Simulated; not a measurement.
# LiLaO2 (P2_1/c): Li_i (6-fold void), q = −1, part 2 of 2

One charge state (−1) of a self-interstitial in LiLaO2 (P2_1/c), run in a cell of 64 host atoms with 1 Li put in.

Plane-wave PAW DFT, PBEsol; relaxation and single points of a defect supercell at fixed charge in a uniform background.

So far: The starting structure; Relaxation, PBEsol.

## Step 2: Relaxation, PBEsol (continued)

Level of this step: plane-wave PAW DFT, PBEsol; relaxation of all atoms of a defect supercell at fixed charge in a uniform background.

Relaxation path:

| step | energy less that of the first step (eV) | largest force component (eV/Å) |
| --- | --- | --- |
| 1 | 0.0000 | 5.2245 |
| 2 | -2.0903 | 1.8173 |
| 3 | -2.8668 | 0.5641 |
| 4 | -3.2409 | 0.4523 |
| 5 | -3.4412 | 0.3701 |
| 6 | -3.6332 | 0.4093 |
| 7 | -3.8022 | 0.3226 |
| 8 | -3.9113 | 0.1700 |
| 9 | -3.9690 | 0.3417 |
| 10 | -4.0507 | 0.4480 |
| 11 | -4.2224 | 0.4242 |
| 12 | -4.4346 | 0.3756 |
| 13 | -4.5940 | 0.2993 |
| 14 | -4.5823 | 0.2338 |
| 15 | -4.6586 | 0.1099 |
| 16 | -4.3355 | 0.8148 |
| 17 | -4.6663 | 0.0525 |
| 18 | -4.6563 | 0.1326 |
| 19 | -4.6694 | 0.0168 |

Relaxation steps 14, 16, 18 were tried and not accepted.

The atoms that moved most (Å, from the sites as typed, ahead of the random displacement, the mean shift of all atoms taken out):

| atom | dx | dy | dz | length |
| --- | --- | --- | --- | --- |
| Li65 | -0.847 | 1.621 | 0.043 | 1.829 |
| Li12 | -0.540 | 0.280 | 1.177 | 1.325 |
| O60 | 0.270 | 0.056 | -0.255 | 0.376 |
| Li6 | 0.105 | -0.004 | 0.299 | 0.317 |
| O56 | 0.140 | -0.099 | -0.186 | 0.253 |
| O52 | 0.094 | 0.124 | -0.090 | 0.180 |
| Li1 | -0.003 | -0.053 | -0.162 | 0.170 |
| O43 | -0.142 | -0.087 | -0.034 | 0.170 |

The largest force component ends at 0.0168 eV/Å, within the tolerance of 0.02 eV/Å. The energy fell by 4.67 eV, counted from the randomly displaced start.

Neighbours of Li65 at the end:

| atom | distance (Å) |
| --- | --- |
| O57 | 1.932 |
| O56 | 1.962 |
| O40 | 1.994 |
| O52 | 2.072 |
| Li12 | 2.145 |
| Li1 | 2.541 |
| Li7 | 2.601 |
| La17 | 2.882 |

## Step 3: Levels and charges at this geometry

The relaxed structure is kept and the sampling changed to a 2×2×2 shifted mesh. This run also reports how far each state near the gap is spread, and the spin density at the nuclei.

The sampling is now a 2×2×2 shifted mesh.

Contents of qm1_M2.point/input.yaml:

```yaml
crystal:
  checkpoint: "../qm1_M2.relax.run"
  host: checkpoint
total_charge: -1
basis:
  ecutwfc: 420
  xc_grid: 2
hamiltonian:
  xc: pbesol
kpoints:
  mp_grid: { grid: [2, 2, 2], shift: [0.5, 0.5, 0.5] }
magnetization:
  spin_polarized: true
  initial_magnetization: 2
  spin_locking: { lock_magnetization: hard }
scf:
  occupations: { method: fermi_dirac, width: 0.01 }
  max_iter: 100
output:
  forces: true
  eigenvalues: true
  charged_corrections:
    epsilon: [4.5, 4.58, 4.51]
    static_epsilon: [[20.94, 0.0, 1.74], [0.0, 19.87, 0.0], [1.74, 0.0, 23.55]]
    defect_position: [0.441262, 0.633824, 0.55312]
  eigenstates: { localisation: true }
  populations: true
  efg: {}
  band_densities: [{ bands: [v1, v1] }, { bands: [c1, c1] }]
  write_density: true
  write_potential: true
  volumetric_format: npy
checkpoint:
  read: "../qm1_M2.relax.run"
  write: "../qm1_M2.point.run"
  compress: false
  write_wavefunctions: false
  write_every: 100000
```

The run is started by

```
$ dft run input.yaml --threads 4 --pin off --max-ram 7536MiB --backend cpu --events-out ev --progress --plain --runs-dir out
```

Numbers of over 12 decimals in the logs are rounded to 6 here.

What it wrote:

```text
[...]
crystal.checkpoint: the structure is that of <dir>, a `relax` run, at its step 19: its result, under pbesol at a charge of -1 e; 65 atoms read, 0 with a starting moment; crystal.structure_sha256 for this input is
La: projections on atomic orbitals take those of the free atom [Kr 4d10] 4f0 5s2 5p6 5d1 6s2, of charge +0.00 (hamiltonian.pseudopotentials.projection_atoms); the dataset's partial waves leave at most 1.9e-5 of an orbital's norm unspanned inside its sphere
La: output.efg is read without spin–orbit coupling, which moves field gradients at and beside such atoms by some per cent and up to a factor of two; PAW files take it under magnetization.noncollinear and magnetization.spin_orbit
[...]
Crystal: 65 atoms, lattice volume = 819.245 Å³
Basis set: ecut = 420 eV, 16015 PW (Γ), exchange–correlation on 150×128×150 points (8 copies of the dense FFT grid, shifted against one another)
Bands: 276, of which v1, the nominal top of the filled ones, is band 210 counted from 1 (209 counted from 0)
Symmetry: 1 space group operations
[...]
k-points: 4 of 8 (time reversal used)
[...]
Stability of the state it starts from, as read at its close in the collinear treatment: not read negative (Ritz values of 1 − χ₀K, real part plus size of imaginary part, from 1.1 to 1.2, by its mixing steps under no symmetry); [...]
Starting moments: Σ|m| = 2 μB on 65 of 65 sites; this step starts from the density that it was given
[...]
iter 1 solved again at ethr=3.73e-6 eV; its pass at ethr=3.10e-3 eV (dr2=1.56e-2 eV) is discarded
[...]
SCF iter   9: F=-120065.825019 eV  HF=-120065.825019 eV  |F-HF|=1.03e-9  |Δ(HF+E_count)|=   8.02e-9  Δρ=3.15e-7 (↑3.15e-7 ↓2.80e-7)  dr2=2.72e-9  dr2_m=1.08e-10  M=2.000 μB ∫|m|=2.094 μB  ethr=2.51e-12  ⟨swp⟩=7.6  Hψ=10706  notcnv=0
SCF 1 converged in 9 iterations: F = -120065.825019 eV  dr2 = 2.72e-9
[...]
SCF converged after 9 iterations
[...]
Magnetization: 2.0000 μB (211.0000 up, 209.0000 down)
Absolute magnetization: 2.1016 μB (∫|ρ↑−ρ↓|, with the PAW one-centre terms)
[...]
Per-site moments (μB) at R_I (Å): [(0.000632901, 0.775159), (0.00135812, 0.795076), (0.000269782, 0.780982), [... 62 left out ...]
Free energy (F): -120065.825019 eV
[...]
Internal energy: -120065.825018 eV  (E = F + TS)
E sigma→0 (E₀):  -120065.825018 eV
Entropy (-TS):   -0.000000 eV (-0.000 meV/atom)
Fermi energy:    12.435370 (↑ 12.473359, ↓ 10.622867) eV
[...]
--- Forces (eV/Å), atoms counted from 1 ---
  atom   1  Li    -0.00356965    -0.01109536     0.00166477
  atom   2  Li    -0.00323602     0.01109374     0.00823390
  [... 14 atoms left out ...]
  atom  17  La     0.03353527     0.04613135     0.01900513
  [... 9 atoms left out ...]
  atom  27  La    -0.02812371     0.00336987     0.00815222
  [... 2 atoms left out ...]
  atom  30  La    -0.00108261     0.01511668    -0.01876272
  [... 9 atoms left out ...]
  atom  40  O     -0.03535955    -0.00565228     0.00343962
  [... 5 atoms left out ...]
  atom  46  O      0.03700669    -0.01643773    -0.02226909
  [... 5 atoms left out ...]
  atom  52  O     -0.02452157     0.00990883     0.00862387
  [... 4 atoms left out ...]
  atom  57  O     -0.00999004     0.00640597    -0.00021314
  [... 3 atoms left out ...]
  atom  61  O      0.01550303     0.01567858    -0.01652708
  [... 3 atoms left out ...]
  atom  65  Li     0.01234018    -0.00511507     0.00420294
  max |Σ_I F_I| component: 1.23e-5 eV/Å
--- PAW observables at the nuclei: V_zz in 10²¹ V/m², potentials from the cell's mean, atoms counted from 1 ---
  atom   1  Li V_zz =    +0.064980   η = 0.9991   by run symmetry: allowed
            electrostatic potential = -174.391253 V   contact ρ = 93.165812 e/Å³   contact ρ_s (e/Å³): all electrons +0.005138, valence +0.005129
  [... 30 lines on atoms farther from the defect left out ...]
  atom  17  La V_zz =    -8.401432   η = 0.3017   by run symmetry: allowed
[...]
atom  27  La V_zz =    -8.579825   η = 0.9318   by run symmetry: allowed
[...]
atom  30  La V_zz =    -9.219682   η = 0.8653   by run symmetry: allowed
[...]
atom  40  O  V_zz =    -1.016715   η = 0.6461   by run symmetry: allowed
[...]
atom  46  O  V_zz =    -0.948512   η = 0.1343   by run symmetry: allowed
[...]
atom  52  O  V_zz =    +2.139615   η = 0.7133   by run symmetry: allowed
[...]
atom  57  O  V_zz =    +1.655288   η = 0.5633   by run symmetry: allowed
[...]
atom  61  O  V_zz =    +1.503879   η = 0.1069   by run symmetry: allowed
[...]
atom  65  Li V_zz =    +0.136107   η = 0.6867   by run symmetry: allowed
[...]
--- Charged-cell corrections in eV (Makov–Payne, q = -1.000 e, ε = [4.500, 4.580, 4.510] of the electrons, [[20.940, 0.000, 1.740], [0.000, 19.870, 0.000], [1.740, 0.000, 23.550]] with the ions) ---
[...]
F Makov-Payne    = n/a  (the rows are of the electrons' constant alone; dft place-levels tells what screens the charge)
[...]
--- Band table (eV; the first three rows and the last of 8) ---
[...]
[... further k-points left out ...]
--- Löwdin populations: 65 sites ---
  site symbol       q [e]    m [muB]
     0     Li      2.2597     0.0024
     1     Li      2.2608     0.0030
  [... 14 atoms left out ...]
    16     La     10.3423     0.1380
  [... 9 atoms left out ...]
    26     La     10.2376     0.0223
  [... 2 atoms left out ...]
    29     La     10.2940     0.0534
  [... 9 atoms left out ...]
    39      O      6.6821     0.0005
  [... 5 atoms left out ...]
    45      O      6.6695    -0.0032
  [... 5 atoms left out ...]
    51      O      6.8074     0.0013
  [... 4 atoms left out ...]
    56      O      6.8156     0.0032
  [... 3 atoms left out ...]
    60      O      6.7178     0.0056
  [... 3 atoms left out ...]
    64     Li      2.2591     0.0018
  spilling = 0.004776 (of n_electrons = 420.000000)
--- Band densities, each state counted as filled ---
  window                                       electrons  max residual (eV)  cut levels
  bands: [v1, v1]                    1.000000 + 1.000000             4.9e-4           0
  bands: [c1, c1]                    1.000000 + 1.000000             4.8e-4           0
```

It took 3 min on 4 threads of Arm Neoverse V2, shared host; peak memory 4.9 GiB; 12 min of CPU time.

Under PBEsol at a 2×2×2 shifted mesh the largest force component on this structure is 0.08 eV/Å.

States next to the filling edge at the first k-point, on the run's own zero (eigenstates.tsv). The participation number counts the atoms that a state is spread over, of 65; bands count from 0.

| spin | band | energy (eV) | occupation | participation | largest share on | share |
| --- | --- | --- | --- | --- | --- | --- |
| down | 203 | 8.386 | 1.00 | 29.9 | O34 | 0.07 |
| down | 204 | 8.422 | 1.00 | 33.6 | O41 | 0.06 |
| down | 205 | 8.447 | 1.00 | 30.4 | O54 | 0.08 |
| down | 206 | 8.486 | 1.00 | 26.9 | O52 | 0.08 |
| down | 207 | 8.578 | 1.00 | 31.4 | O41 | 0.06 |
| down | 208 | 8.603 | 1.00 | 28.5 | O63 | 0.07 |
| down | 209 | 12.691 | 0.00 | 32.8 | La28 | 0.07 |
| down | 210 | 12.726 | 0.00 | 36.7 | La17 | 0.06 |
| down | 211 | 12.796 | 0.00 | 38.7 | La23 | 0.06 |
| down | 212 | 12.818 | 0.00 | 41.2 | La29 | 0.05 |
| down | 213 | 12.921 | 0.00 | 37.8 | La20 | 0.06 |
| up | 205 | 8.439 | 1.00 | 30.1 | O54 | 0.08 |
| up | 206 | 8.476 | 1.00 | 27.6 | O52 | 0.07 |
| up | 207 | 8.571 | 1.00 | 31.4 | O41 | 0.06 |
| up | 208 | 8.597 | 1.00 | 28.4 | O63 | 0.07 |
| up | 209 | 12.152 | 1.00 | 16.6 | La22 | 0.14 |
| up | 210 | 12.344 | 1.00 | 20.9 | La22 | 0.12 |
| up | 211 | 12.717 | 0.00 | 38.1 | La23 | 0.07 |
| up | 212 | 12.753 | 0.00 | 35.7 | La29 | 0.07 |
| up | 213 | 12.770 | 0.00 | 40.2 | La31 | 0.05 |
| up | 214 | 12.908 | 0.00 | 35.2 | La27 | 0.06 |
| up | 215 | 12.930 | 0.00 | 36.7 | La20 | 0.06 |

Under PBEsol at the first k-point of a 2×2×2 shifted mesh, the highest filled state is spin up, spread over 21 of 65 atoms, and the lowest empty one, 0.35 eV above it, is spin down, spread over 33 of 65 atoms.

Löwdin populations of the atoms near the centre, and their excess over far atoms of the same element, which can also hold differences between inequivalent host sites (the log counts sites from 0):

| atom | distance from the centre (Å) | electrons | excess |
| --- | --- | --- | --- |
| Li65 | 1.83 | 2.259 | -0.002 |
| O52 | 1.95 | 6.807 | 0.104 |
| La30 | 2.03 | 10.294 | -0.009 |
| O61 | 2.07 | 6.718 | 0.014 |
| La17 | 2.11 | 10.342 | 0.039 |
| O46 | 2.15 | 6.669 | -0.034 |
| O40 | 2.50 | 6.682 | -0.022 |
| Li1 | 2.53 | 2.260 | -0.001 |

The largest moments in the atoms' spheres: La22 0.11, La28 0.06, La31 0.06, La19 0.05, La25 0.04, La17 0.03 μB.

Contact couplings A = (2/3) μ0 ge μB gN μN ρs / (2S h), for each element's most abundant magnetic isotope:

| atom | isotope | distance from the centre (Å) | contact spin density (e/Å³) | A (MHz) |
| --- | --- | --- | --- | --- |
| La31 | 139La | 5.22 | -0.273 | -12.9 |
| La25 | 139La | 4.94 | 0.257 | 12.1 |
| La28 | 139La | 4.18 | -0.249 | -11.7 |
| Li4 | 7Li | 5.54 | 0.0775 | 10.0 |
| La17 | 139La | 2.11 | -0.190 | -9.0 |
| La26 | 139La | 5.58 | -0.108 | -5.1 |
| O56 | 17O | 3.71 | 0.0850 | -3.8 |
| O60 | 17O | 4.70 | 0.0828 | -3.7 |
| Li16 | 7Li | 5.68 | 0.0277 | 3.6 |
| La24 | 139La | 4.74 | -0.0597 | -2.8 |

Spin density in the ac plane at fractional y = 0.634, through the centre, with atoms of Li and O within 0.45 Å of it.

Values in units of 1e-2 e/Å³, 13 rows by 16 columns, each cell a mean:
```
 0.1  0.1  0.0  0.1  0.1  0.0  0.0  0.0  0.1  0.1  0.1  0.1  0.0  0.0  0.1  0.0
 0.1  0.1  0.2  0.1  0.1  0.1  0.1  0.1  0.1  0.0  0.0  0.0  0.0  0.2  0.2  0.0
 0.0  0.1  0.4  0.1  0.2  0.3  0.1  0.1  0.0  0.0  0.0  0.2  0.1  0.1  0.2  0.0
 0.3  0.0  0.1  0.0  0.3  0.3  0.1  0.1  0.0  0.0  0.1  0.3  0.1  0.2  0.1  0.3
 1.7  0.4  0.0  0.1  0.1  0.0  0.2  0.2  0.1  0.0  0.1  0.1  0.0  0.1  0.8  2.0
 2.6  0.8  1.4  0.9  0.3  0.1  0.4  0.3  0.1  0.0  0.0  0.1  0.1  0.4  2.1  3.6
 0.8  2.7  2.2  1.0  0.2  0.1  0.2  0.1  0.0  0.0  0.0  0.5  0.4  0.3  1.2  1.5
 0.3  0.9  0.8  0.3  0.1  0.1  0.1  0.0  0.0  0.1  0.2  0.3  0.4  0.8  1.2  1.2
 0.2 -0.1  0.2  0.4  0.2  0.2  0.2  0.0  0.0  0.2  0.4  0.1  0.8  2.6  3.7  2.3
 0.1 -0.1  0.6  0.5  0.2  0.0  0.0  0.0  0.0  0.1  0.1  0.0  0.9  3.3  4.1  1.0
 0.3  0.0  0.1  0.1  0.1  0.0  0.0  0.0  0.1  0.0  0.0  0.0  0.2  0.8  0.6  0.4
 0.2  0.0  0.0  0.0  0.0  0.0  0.1  0.2  0.2  0.1  0.1  0.2  0.2  0.2  0.5  0.5
 0.0  0.0  0.0  0.1  0.1  0.0  0.1  0.2  0.1  0.1  0.2  0.1  0.0  0.1  0.3  0.2
```
Columns run along a (11.0 Å), rows up along c (11.0 Å). Atoms in or near the plane, at fractional coordinates: Li at (0.17, 0.15), Li at (0.48, 0.25), O at (0.12, 0.32), O at (0.60, 0.82), O at (0.08, 0.97), O at (0.59, 0.49).

Electrostatic potential energy in the ac plane at fractional y = 0.634, through the centre, with atoms of Li and O within 0.45 Å of it. With pseudopotentials it is smooth inside the atoms' cores, unlike the true potential.

Values in eV, 13 rows by 16 columns, each cell a mean:
```
 -8 -11   8  -6  -9   6  11   6  -4   0   9  11   7  -2   3  11
  5   9   8   1   5  11  12  11  10   9  12   9  -8 -16   1  11
  2  11  12  12  12  11   9  11   4 -13   8   9   1   3   9   6
  5  12  -3   5  10   2  -1   8   9   6   9  11   5   4  11   2
 11  11   8  12   8  -2   1   9  10  -1   1  10   2   9  13  11
  1  -3   7  12  11   9  10  12  12   8  10   9   9  11  12  10
-13  -9   7  12  11   7   7  12   1 -10   9   6   2   8  10   4
  4   8  12  11  -1 -13  -3  11   0   3  10   3   2   9  11   8
 11  -1   6   8  -6  -9   4   9   5   9  11  10  11  12  12  12
  6  -9   8  10   8   7  11   1  -6  10   9   9  12   9   5   8
 12  10  -1   6   2 -12  10  10  10  12  -1   8  10   0  -6   6
 11   3  -7   8  10  10  13  11   9   6   9  12  10   5   6  10
 12   8  10   7   3   7  11   7  -7 -12   4  12  12  11  10  12
```
Columns run along a (11.0 Å; values clipped at the 3rd and 97th percentile), rows up along c (11.0 Å). Atoms in or near the plane, at fractional coordinates: Li at (0.17, 0.15), Li at (0.48, 0.25), O at (0.12, 0.32), O at (0.60, 0.82), O at (0.08, 0.97), O at (0.59, 0.49).

Valence density in the ac plane at fractional y = 0.634, through the centre, with atoms of Li and O within 0.45 Å of it. It is the smooth field of the valence electrons, not physical close to the nuclei.

Values in e/Å³, 13 rows by 16 columns, each cell a mean:
```
2.3 2.5 0.5 0.7 0.8 0.3 0.1 0.3 0.6 0.5 0.1 0.1 0.2 0.5 0.3 0.3
0.9 0.5 0.2 0.4 0.3 0.1 0.1 0.1 0.2 0.5 0.3 0.2 0.7 1.1 0.4 0.3
0.3 0.1 0.3 0.3 0.1 0.1 0.1 0.2 1.0 2.6 0.7 0.2 0.4 0.5 0.2 0.2
0.2 0.3 1.5 0.9 0.2 0.4 0.5 0.3 0.6 0.7 0.2 0.2 0.9 1.0 0.2 0.3
0.1 0.3 0.6 0.3 0.2 0.6 0.4 0.1 0.1 0.5 0.3 0.3 1.1 0.6 0.1 0.0
0.4 0.6 0.2 0.1 0.2 0.2 0.1 0.0 0.1 0.3 0.2 0.1 0.2 0.1 0.1 0.1
0.9 0.8 0.2 0.1 0.1 0.2 0.2 0.2 1.4 2.5 0.5 0.2 0.4 0.2 0.1 0.3
0.3 0.2 0.2 0.1 0.5 1.0 0.5 0.3 1.4 1.2 0.2 0.3 0.4 0.2 0.1 0.2
0.3 1.6 0.9 0.2 0.7 0.8 0.3 0.1 0.3 0.1 0.1 0.2 0.1 0.1 0.1 0.1
0.9 2.3 0.7 0.1 0.3 0.7 0.3 0.4 0.9 0.2 0.6 0.7 0.2 0.2 0.3 0.2
0.2 0.2 0.8 0.3 1.1 2.3 0.5 0.1 0.1 0.4 1.3 0.7 0.2 0.5 0.7 0.3
0.0 0.3 1.4 0.2 0.5 0.5 0.1 0.0 0.1 0.4 0.3 0.1 0.2 0.3 0.2 0.1
0.3 0.6 0.2 0.2 0.3 0.2 0.1 0.2 0.7 0.9 0.3 0.1 0.1 0.1 0.1 0.1
```
Columns run along a (11.0 Å), rows up along c (11.0 Å). Atoms in or near the plane, at fractional coordinates: Li at (0.17, 0.15), Li at (0.48, 0.25), O at (0.12, 0.32), O at (0.60, 0.82), O at (0.08, 0.97), O at (0.59, 0.49).

## Step 4: What came out

| Quantity | Value |
| --- | --- |
| charge | −1 |
| total moment | 2.00 μB, locked in the input |
| energy gained in the first finished relaxation of this state as set up | 4.67 eV, from the start as set up |
| largest displacement from the places given at the start | 1.83 Å |
| neighbours of Li65 | O 1.93, O 1.96, O 1.99, O 2.07, Li 2.14, Li 2.54, Li 2.60 Å |
| highest filled state at the first k-point | spin up, spread over 21 of 65 atoms |
| lowest empty state at the first k-point | 0.35 eV above it, spin down, spread over 33 of 65 atoms |

What this shows: At charge −1 the cell relaxes by 4.67 eV from its start (a figure that depends in part on that start) in its first finished relaxation; after the last one (PBEsol) atoms stand up to 1.83 Å from the places given at the start; at the first k-point the highest filled state is spread over 21 of 65 atoms and the lowest empty one lies 0.35 eV above it. The energy fell by 4.669 eV from the randomly displaced start; against the sites as typed, Li65 ends farthest off, by 1.83 Å, once the mean shift is taken out. Li65 ends 1.83 Å from where it was put, so the defect's name tells the start alone. Under PBEsol the spin or a carrier reads as spread out; as far as it is, those hyperfine couplings shrink as the cell grows and aren't those of a centre alone. Limits: PBEsol makes the gap too small and tends to spread out bound carriers; spin–orbit coupling, which can matter with heavy atoms, is left out.

[Logs are printed without paths, hosts, clocks, repeated set-up lines and the standing remarks that a program may print on its own settings, such as how far it seeks lower states.]

[Hosts, paths, dates, database ids (printed as entryN), source tags and the programs' standing remarks are cut or masked in the printed files.]

[A defect's name tells the site on which it was built; relaxed atoms can leave that site.]

[For some hosts the program warned that the k-mesh of the response run may be too coarse for force constants and the static dielectric constant; such warnings are not shown here.]
